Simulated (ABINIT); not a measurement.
# Excitons of TiO2 (Rutile) on ever denser meshes, part 3 of 3

Aim: follow the lowest exciton of TiO2 (Rutile) as the mesh is refined.

ABINIT 10.8.3; LDA and many-body steps on it, plane waves. Known limits of the many-body steps: not at the basis limit; coarse k mesh; bindings not settled in the k mesh.

So far. Step 12 (k mesh (6×6×10)): The lowest state lies at 3.265 eV, 0.174 eV under the direct gap. Step 13 (Empty states on the mesh, 8×8×12 mesh, 36 bands): On this mesh the gap is 1.836 eV.

## 14. k mesh (8×8×12)

This step: Bethe-Salpeter equation on LDA with a scissors shift, plane waves, norm-conserving pseudopotentials.

Input file run.abi:

```
acell 3*1.0 Angstrom
rprim 
  4.592200000000 0.000000000000 0.000000000000
  0.000000000000 4.592200000000 0.000000000000
  0.000000000000 0.000000000000 2.957400000000
ntypat 2
znucl 22 8
natom 6
typat 1 1 2 2 2 2
xred 
  0.000000000000 0.000000000000 0.000000000000
  0.500000000000 0.500000000000 0.500000000000
  0.304960000000 0.304960000000 0.000000000000
  0.195040000000 0.804960000000 0.500000000000
  0.695040000000 0.695040000000 0.000000000000
  0.804960000000 0.195040000000 0.500000000000
pp_dirpath "pseudos"
pseudos "Ti.upf, O.upf"
ecut 38
ngkpt 8 8 12
nshiftk 1
shiftk 0 0 0
kptopt 1
chksymbreak 0
istwfk *1
occopt 1
irdwfk 1
optdriver 99
bs_calctype 1
mbpt_sciss 1.603 eV
bs_loband 23
nband 25
bs_exchange_term 1
bs_coulomb_term 21
bs_coupling 0
bs_algorithm 1
bs_freq_mesh 0 6 0.05 eV
zcut 0.1 eV
ecuteps 3
ecutwfn 19
inclvkb 2
mdf_epsinf 8.93
irdden 1
indata_prefix "in"
outdata_prefix "out"
tmpdata_prefix "tmp"
```

Command:

```
OMP_NUM_THREADS=1 mpirun -n 4 abinit run.abi > log
```

Numbers of over 12 decimals in the logs are rounded to 6 here.

Output:

```text
.Version 10.8.3 of ABINIT. v10.8.2 released Aug 2026.

 Symmetries : space group P4_2/m n m (#136); Bravais tP (primitive tetrag.)
[... echo of the input left out ...]
== DATASET  1 ==================================================================
-   mpi_nproc: 4, omp_nthreads: 1 (-1 if OMP is not activated)

--- !DatasetInfo
iteration_state: {dtset: 1, }
dimensions: {natom: 6, nkpt: 105, mband: 25, nsppol: 1, nspinor: 1, nspden: 1, mpw: 1684, }
cutoff_energies: {ecut:  19.0, pawecutdg:  -1.0, }
[...]
Writing KS-RPA macroscopic dielectric function without local fields to file: out_RPA_NLF_MDF
 Writing GW-RPA macroscopic dielectric function without local fields to file: out_GW_NLF_MDF
 Writing EXC Macroscopic dielectric function to file: out_EXC_MDF

== END DATASET(S) ==============================================================
================================================================================

 -outvars: echo values of variables after computation  --------
           etotal      0.0000000000E+00
            nband          25
             nkpt         105
          spgroup         136
 [... the other variables as echoed above ...]

 Calculation completed.
```

Wall time 80 s (4 MPI ranks of Arm Neoverse V2, shared host); peak memory 1.9 GiB.

This step gave:

| Property | Result |
| --- | --- |
| direct gap of the transition levels | 3.439 eV |
| transitions in the window | 1536 |
| first strong exciton (over a fiftieth of the strongest listed) | 3.449 eV |
| lowest state | 3.296 eV |
| binding of the lowest state below the direct gap | 0.1431 eV |
| Coulomb term of one mesh cell | 0.1262 eV |

The binding is 1.1 times the screened Coulomb term of one mesh cell (0.13 eV), so it is not shown settled.

The lowest state lies at 3.296 eV, 0.143 eV under the direct gap.

Mean over the three Cartesian directions of q; broadening 0.1 eV; transition window only. Limits: finite bands, cutoff and mesh; exciton not shown settled in the k mesh. Table of ε₂ by photon energy; read off at these points:

```csv
photon energy (eV),BSE,no electron-hole interaction,"Kohn-Sham, no shift"
0.000,0,0,0
0.250,0.0023,0.0019,0.00703
0.500,0.0048,0.0039,0.0147
0.750,0.0074,0.00603,0.0237
1.000,0.0104,0.0084,0.0354
1.250,0.0138,0.0111,0.0516
1.500,0.0181,0.0143,0.0767
1.750,0.0234,0.0183,0.121
2.000,0.0304,0.0232,0.226
2.250,0.0400,0.0298,0.510
2.500,0.0539,0.0387,1.48
2.750,0.0754,0.0516,4.34
2.900,0.0948,0.0623,7.28
3.000,0.112,0.0713,6.09
3.250,0.188,0.105,4.29
3.500,0.398,0.175,2.92
3.750,1.18,0.342,1.58
4.000,3.97,0.901,0.627
4.250,6.78,2.89,0.239
4.500,3.81,7.28,0.126
4.750,3.94,4.42,0.0794
5.000,1.64,3.95,0.0562
5.250,0.992,1.92,0.0421
5.500,0.388,0.921,0.0328
5.750,0.166,0.347,0.0262
```

The window of bands is narrower than in the first exciton run, so this row is not like for like with it.

## 15. Empty states on the mesh, 8×8×14 mesh, 36 bands

This step: DFT, LDA, plane waves, norm-conserving pseudopotentials.

Edit run.abi of step 14 so:

```diff
@@ -19,3 +19,3 @@
 ecut 38
-ngkpt 8 8 12
+ngkpt 8 8 14
 nshiftk 1
@@ -24,21 +24,10 @@
 chksymbreak 0
+iscf -2
+irdden 1
 istwfk *1
-occopt 1
-irdwfk 1
-optdriver 99
-bs_calctype 1
-mbpt_sciss 1.603 eV
-bs_loband 23
-nband 25
-bs_exchange_term 1
-bs_coulomb_term 21
-bs_coupling 0
-bs_algorithm 1
-bs_freq_mesh 0 6 0.05 eV
-zcut 0.1 eV
-ecuteps 3
-ecutwfn 19
-inclvkb 2
-mdf_epsinf 8.93
-irdden 1
+nband 36
+nbdbuf 4
+tolwfr 1e-09
+nstep 60
+prtvol 0
 indata_prefix "in"
```

Output:

```text
.Version 10.8.3 of ABINIT. v10.8.2 released Aug 2026.

 Symmetries : space group P4_2/m n m (#136); Bravais tP (primitive tetrag.)
[... echo of the input left out ...]
== DATASET  1 ==================================================================
-   mpi_nproc: 4, omp_nthreads: 1 (-1 if OMP is not activated)

--- !DatasetInfo
iteration_state: {dtset: 1, }
dimensions: {natom: 6, nkpt: 120, mband: 36, nsppol: 1, nspinor: 1, nspden: 1, mpw: 4748, }
cutoff_energies: {ecut:  38.0, pawecutdg:  -1.0, }
[...]
0.05131    0.09788    0.09788    0.11941    0.16686    0.17616    0.17616    0.19299
   0.26046    0.27087    0.28073    0.28421    0.28421    0.35810    0.36264    0.43945
   0.43945    0.47337    0.47859    0.61255
 prteigrs : prtvol=0 or 1, do not print more k-points.

== END DATASET(S) ==============================================================
================================================================================

 -outvars: echo values of variables after computation  --------
            nband          36
             nkpt         120
          spgroup         136
 [... the other variables as echoed above ...]

 Calculation completed.
```

Run time: 95 s. Hardware: 4 MPI ranks; peak memory 0.57 GiB; 6.3 min of CPU time.

Numbers from this step:

* gap: 1.836 eV
* k of the valence top: 0, 0, 0
* k of the conduction bottom: 0, 0, 0
* least direct gap: 1.836 eV
* k points computed: 120
* lowest point of the top converged band, above the valence top: 5.055 eV

On this mesh the gap is 1.836 eV.

## 16. k mesh (8×8×14)

This step: Bethe-Salpeter equation on LDA with a scissors shift, plane waves, norm-conserving pseudopotentials.

Edit run.abi of step 15 so:

```diff
@@ -24,10 +24,21 @@
 chksymbreak 0
-iscf -2
+istwfk *1
+occopt 1
+irdwfk 1
+optdriver 99
+bs_calctype 1
+mbpt_sciss 1.603 eV
+bs_loband 23
+nband 25
+bs_exchange_term 1
+bs_coulomb_term 21
+bs_coupling 0
+bs_algorithm 1
+bs_freq_mesh 0 6 0.05 eV
+zcut 0.1 eV
+ecuteps 3
+ecutwfn 19
+inclvkb 2
+mdf_epsinf 8.93
 irdden 1
-istwfk *1
-nband 36
-nbdbuf 4
-tolwfr 1e-09
-nstep 60
-prtvol 0
 indata_prefix "in"
```

Output:

```text
.Version 10.8.3 of ABINIT. v10.8.2 released Aug 2026.

 Symmetries : space group P4_2/m n m (#136); Bravais tP (primitive tetrag.)
[... echo of the input left out ...]
== DATASET  1 ==================================================================
-   mpi_nproc: 4, omp_nthreads: 1 (-1 if OMP is not activated)

--- !DatasetInfo
iteration_state: {dtset: 1, }
dimensions: {natom: 6, nkpt: 120, mband: 25, nsppol: 1, nspinor: 1, nspden: 1, mpw: 1684, }
cutoff_energies: {ecut:  19.0, pawecutdg:  -1.0, }
[...]
Writing KS-RPA macroscopic dielectric function without local fields to file: out_RPA_NLF_MDF
 Writing GW-RPA macroscopic dielectric function without local fields to file: out_GW_NLF_MDF
 Writing EXC Macroscopic dielectric function to file: out_EXC_MDF

== END DATASET(S) ==============================================================
================================================================================

 -outvars: echo values of variables after computation  --------
           etotal      0.0000000000E+00
            nband          25
             nkpt         120
          spgroup         136
 [... the other variables as echoed above ...]

 Calculation completed.
```

Wall time 1.8 min (4 MPI ranks); peak memory 2.1 GiB; 7.3 min of CPU time.

This step gave:

```yaml
direct_gap_of_the_transition_levels: 3.439 eV
transitions_in_the_window: 1792
first_strong_exciton_over_a_fiftieth_of_the_strongest_listed: 3.455 eV
lowest_state: 3.302 eV
binding_of_the_lowest_state_below_the_direct_gap: 0.1366 eV
coulomb_term_of_one_mesh_cell: 0.1198 eV
```

The binding is 1.1 times the screened Coulomb term of one mesh cell (0.12 eV), so it is not shown settled.

The lowest state lies at 3.302 eV, 0.137 eV under the direct gap.

Mean over the three Cartesian directions of q; broadening 0.1 eV; transition window only. Limits: finite bands, cutoff and mesh; exciton not shown settled in the k mesh. ε₂ against photon energy; read off at these points:

```csv
photon energy (eV),BSE,no electron-hole interaction,"Kohn-Sham, no shift"
0.00,0,0,0
0.20,0.0019,0.00153,0.0056
0.40,0.0038,0.00313,0.0115
0.60,0.00583,0.00473,0.0181
0.80,0.00803,0.00653,0.0259
1.00,0.0104,0.00843,0.0355
1.20,0.0132,0.0106,0.0480
1.40,0.0164,0.0130,0.0653
1.60,0.0201,0.0159,0.0911
1.80,0.0248,0.0193,0.134
2.00,0.0305,0.0233,0.225
2.20,0.0379,0.0284,0.411
2.40,0.0478,0.0349,0.922
2.60,0.0614,0.0434,2.11
2.80,0.0813,0.0550,5.44
2.90,0.0949,0.0625,7.19
3.00,0.112,0.0715,6.24
3.20,0.166,0.0964,4.23
3.40,0.290,0.139,4.32
3.60,0.559,0.228,2.22
3.80,1.50,0.411,1.23
4.00,3.76,0.913,0.759
4.20,6.68,2.09,0.321
4.40,4.62,5.39,0.171
4.50,3.82,7.16,0.132
4.60,3.64,6.29,0.107
4.80,3.84,4.24,0.0762
5.00,1.76,4.35,0.0579
5.20,1.01,2.25,0.0456
5.40,0.551,1.25,0.0370
5.60,0.346,0.763,0.0305
5.80,0.161,0.327,0.0257
```

The window of bands is narrower than in the first exciton run, so this row is not like for like with it.

## 17. Triplet (no exchange term)

Edit run.abi of step 16 so:

```diff
@@ -19,3 +19,3 @@
 ecut 38
-ngkpt 8 8 14
+ngkpt 4 4 4
 nshiftk 1
@@ -30,6 +30,6 @@
 mbpt_sciss 1.603 eV
-bs_loband 23
-nband 25
-bs_exchange_term 1
-bs_coulomb_term 21
+bs_loband 19
+nband 30
+bs_exchange_term 0
+bs_coulomb_term 11
 bs_coupling 0
@@ -41,4 +41,3 @@
 inclvkb 2
-mdf_epsinf 8.93
-irdden 1
+irdscr 1
 indata_prefix "in"
```

Output:

```text
.Version 10.8.3 of ABINIT. v10.8.2 released Aug 2026.

 Symmetries : space group P4_2/m n m (#136); Bravais tP (primitive tetrag.)
[... echo of the input left out ...]
== DATASET  1 ==================================================================
-   mpi_nproc: 4, omp_nthreads: 1 (-1 if OMP is not activated)

--- !DatasetInfo
iteration_state: {dtset: 1, }
dimensions: {natom: 6, nkpt: 18, mband: 30, nsppol: 1, nspinor: 1, nspden: 1, mpw: 1680, }
cutoff_energies: {ecut:  19.0, pawecutdg:  -1.0, }
[...]
Writing KS-RPA macroscopic dielectric function without local fields to file: out_RPA_NLF_MDF
 Writing GW-RPA macroscopic dielectric function without local fields to file: out_GW_NLF_MDF
 Writing EXC Macroscopic dielectric function to file: out_EXC_MDF

== END DATASET(S) ==============================================================
================================================================================

 -outvars: echo values of variables after computation  --------
           etotal      0.0000000000E+00
            nband          30
             nkpt          18
          spgroup         136
 [... the other variables as echoed above ...]

 Calculation completed.
```

Elapsed: 2.3 min, on 4 MPI ranks; peak memory 0.6 GiB; 9.2 min of CPU time.

The lowest triplet lies at 3.141 eV; without spin-orbit coupling triplets are dark, so no spectrum is read.

## 18. Negative scissors

Edit run.abi of step 17 so:

```diff
@@ -29,6 +29,6 @@
 bs_calctype 1
-mbpt_sciss 1.603 eV
-bs_loband 19
-nband 30
-bs_exchange_term 0
+mbpt_sciss -3.0 eV
+bs_loband 22
+nband 27
+bs_exchange_term 1
 bs_coulomb_term 11
@@ -36,4 +36,4 @@
 bs_algorithm 1
-bs_freq_mesh 0 6 0.05 eV
-zcut 0.1 eV
+bs_freq_mesh 0 2 0.05 eV
+zcut 0.15 eV
 ecuteps 3
```

Output:

```text
.Version 10.8.3 of ABINIT. v10.8.2 released Aug 2026.

 Symmetries : space group P4_2/m n m (#136); Bravais tP (primitive tetrag.)
================================================================================
 Values of the parameters that define the memory need of the present run
     intxc =       0    ionmov =       0      iscf =       7    lmnmax =       6
     lnmax =       6     mgfft =      36  mpssoang =       3    mqgrid =    3001
     natom =       6  nloc_mem =       1    nspden =       1   nspinor =       1
    nsppol =       1      nsym =      16    n1xccc =    2501    ntypat =       2
    occopt =       1   xclevel =       1
-    mband =          27        mffmem =           1         mkmem =           5
       mpw =        1680          nfft =       31104          nkpt =          18
================================================================================
  Rough estimation (10% accuracy) of disk space for files :
================================================================================

--------------------------------------------------------------------------------
------------- Echo of variables that govern the present computation ------------
--------------------------------------------------------------------------------
 -outvars: echo values of preprocessed input variables --------
            acell      1.8897261259E+00  1.8897261259E+00  1.8897261259E+00 Bohr

     bs_algorithm           1
     bs_freq_mesh      0.00000000E+00  7.34986444E-02  1.83746611E-03 Hartree
        bs_loband          22
      chksymbreak           0
             ecut      1.90000000E+01 Hartree
          ecuteps      3.00000000E+00 Hartree
          ecutwfn      1.90000000E+01 Hartree
-          fftalg         312
           irdscr           1
[...]
Highest occupied state                  24
 Lowest unoccupied state                 25
 Highest unoccupied state                27
 Minimum frequency [eV]           Emin    =   0.00
 Maximum frequency [eV]           Emax    =   2.00
 Frequency step [eV]              dE      =   0.05
 Lorentzian broadening [eV]       eta     =   0.15
 RPA L0 with KS energies and KS wavefunctions
 Scissors operator energy [eV] =         -3.00
 Local fields effects (v term) included
 Excitonic effects (W term) included
 Full W_GG' included
 W is read from an external SCR file
 Resonant-only calculation (Hermitian case)

 Calculating epsilon_Macro(q-->0,w), along the following directions:
 q = (  1.381147  0.000000  0.000000) [r.l.u.]
 q = (  0.000000  1.381147  0.000000) [r.l.u.]
 q = (  0.000000  0.000000  0.889465) [r.l.u.]
 q = (  1.381147  0.000000  0.000000) [r.l.u.]
 q = (  0.000000  1.381147  0.000000) [r.l.u.]
 q = (  0.000000  0.000000  0.889465) [r.l.u.]
 Number of electrons calculated from density =   47.9578; Expected =   48.0000
 average of density, n =  0.113949
 r_s =    1.2796
 omega_plasma =   32.5620 [eV]

. Writing resonant excitonic Hamiltonian on file out_BSR; file size=   0.00 [Gb].
 Direct diagonalization of the resonant excitonic Hamiltonian, Matrix size= 576
. Using LAPACK sequential version.
 Excitonic eigenvalues in eV up to n=   32
********************-973.37280-858.67439-789.99834-739.12754-688.28443-646.27244
-606.13722-597.38872-566.74246-528.91472-511.09028-479.50413-467.19061-443.51936
-429.08234-403.60904-396.66887-376.34695-359.27618-340.19984-328.68859-318.89605
-307.96728-288.89218-280.36611-272.69400-260.45640-256.30754-242.29482-232.59296

 First excitonic eigenvalue= ******* [eV]
 Last  excitonic eigenvalue= 1353.97 [eV]

--- from the log ---
6f in ???
#16  0xffffffffffffffff in ???
#14  0x4f7fec906657 in __libc_start_main_impl
#15  0xb8a2f794206f in ???
#16  0xffffffffffffffff in ???
--------------------------------------------------------------------------

prterun noticed that process rank 3 with PID 9885 on node (host) exited on
signal 6 (Aborted).
--------------------------------------------------------------------------
```

The job ended after 10 s (4 MPI ranks; peak memory 0.5 GiB).

The run stopped with an error after 10 s.

The program's words: #14  0x4f7fec906657 in __libc_start_main_impl

The fault put into this input: negative scissors.

## 19. The runs together

Times are wall times on 4 MPI ranks of Arm Neoverse V2, shared host, good to a factor of about two.

```csv
run,mesh,transitions,broadening (eV),direct gap (eV),lowest state (eV),binding (eV),mesh cell's term (eV),tallest peak (eV),height,time
excitons,4×4×4,2304,0.1,3.439,3.142,0.297,0.289,4.20,17.8,2.2 min
model screening,4×4×4,128,0.1,3.439,3.171,0.268,0.289,4.25,5.73,4.5 s
k mesh (4×4×6),4×4×6,192,0.1,3.439,3.186,0.253,0.252,4.10,6.31,5.8 s
k mesh (6×6×8),6×6×8,576,0.1,3.439,3.253,0.186,0.175,4.20,6.62,16 s
k mesh (6×6×10),6×6×10,720,0.1,3.439,3.265,0.174,0.162,4.20,6.87,22 s
k mesh (8×8×12),8×8×12,1536,0.1,3.439,3.296,0.143,0.126,4.25,6.78,80 s
k mesh (8×8×14),8×8×14,1792,0.1,3.439,3.302,0.137,0.120,4.20,6.68,1.8 min
triplet (no exchange term),4×4×4,2304,0.1,3.439,3.141,0.298,0.289,-,-,2.3 min
```

## 20. What came out

```yaml
excitons: lowest state 3.142 eV (not settled in the k mesh)
model_screening: lowest state 3.171 eV (not settled in the k mesh)
k_mesh_4x4x6: lowest state 3.186 eV (not settled in the k mesh)
k_mesh_6x6x8: lowest state 3.253 eV (not settled in the k mesh)
k_mesh_6x6x10: lowest state 3.265 eV (not settled in the k mesh)
k_mesh_8x8x12: lowest state 3.296 eV (not settled in the k mesh)
k_mesh_8x8x14: lowest state 3.302 eV (not settled in the k mesh)
triplet_no_exchange_term: lowest state 3.141 eV (not settled in the k mesh)
```

What this shows: On the 4×4×4 mesh the lowest exciton lies at 3.142 eV, 0.297 eV below the direct gap; one cell of the mesh carries a screened Coulomb term of 0.29 eV by a cubic estimate, rough for this lattice, so this binding is not shown settled. That state is dark or weak; the first strong one lies at 3.588 eV. Bindings below are those of the lowest state. Between the two densest meshes the binding falls by 1.02 of the fall in the mesh cell's term (the screened Coulomb energy of a charge repeated on the supercell that the mesh stands for). The binding is still 1.1 times that term, so the mesh does not resolve the exciton and no limit can be drawn. Model screening, against «excitons (4×4×4)»: the lowest state moves by +0.029 eV (keys changed: bs_loband, nband, bs_coulomb_term, irdscr, mdf_epsinf and irdden). k mesh (4×4×6), against «model screening (4×4×4)»: the lowest state moves by +0.015 eV (keys changed: ngkpt). k mesh (6×6×8), against «k mesh (4×4×6)»: the lowest state moves by +0.067 eV (keys changed: ngkpt). k mesh (6×6×10), against «k mesh (6×6×8)»: the lowest state moves by +0.012 eV (keys changed: ngkpt). k mesh (8×8×12), against «k mesh (6×6×10)»: the lowest state moves by +0.031 eV (keys changed: ngkpt). k mesh (8×8×14), against «k mesh (8×8×12)»: the lowest state moves by +0.006 eV (keys changed: ngkpt). Triplet (no exchange term), against «excitons (4×4×4)»: the lowest state stays within 0.01 eV (keys changed: bs_exchange_term). Triplets are dark. Lines within a few meV of each other can be one level split by numerical noise, or distinct levels. Screening is static and electronic alone, and only transitions inside the band window count. The 4×4×4 mesh is coarse for this cell, which bears on the long-range parts of exchange and screening.

[Paths, hosts, dates, memory and timing lines, banners, echoed tables and standing remarks are left out of the program output.]

[Logs are printed without paths, hosts, clocks, repeated set-up lines and the standing remarks that a program may print on its own settings, such as how far it seeks lower states.]

[Runs of the session that timed out or met a known fault of the program may be left out.]

[Hosts, paths, dates, database ids (printed as entryN), source tags and the programs' standing remarks are cut or masked in the printed files.]

[G0W0 gaps are taken among the corrected bands and points alone; a level outside them can change the order at an edge.]

[Where the unnamed code stands beside ABINIT at settings called matched, ABINIT's density can come from a denser mesh and the files from another edition; pairs whose starting gaps differed by over 0.03 eV were left out, so agreement reads better than it is.]
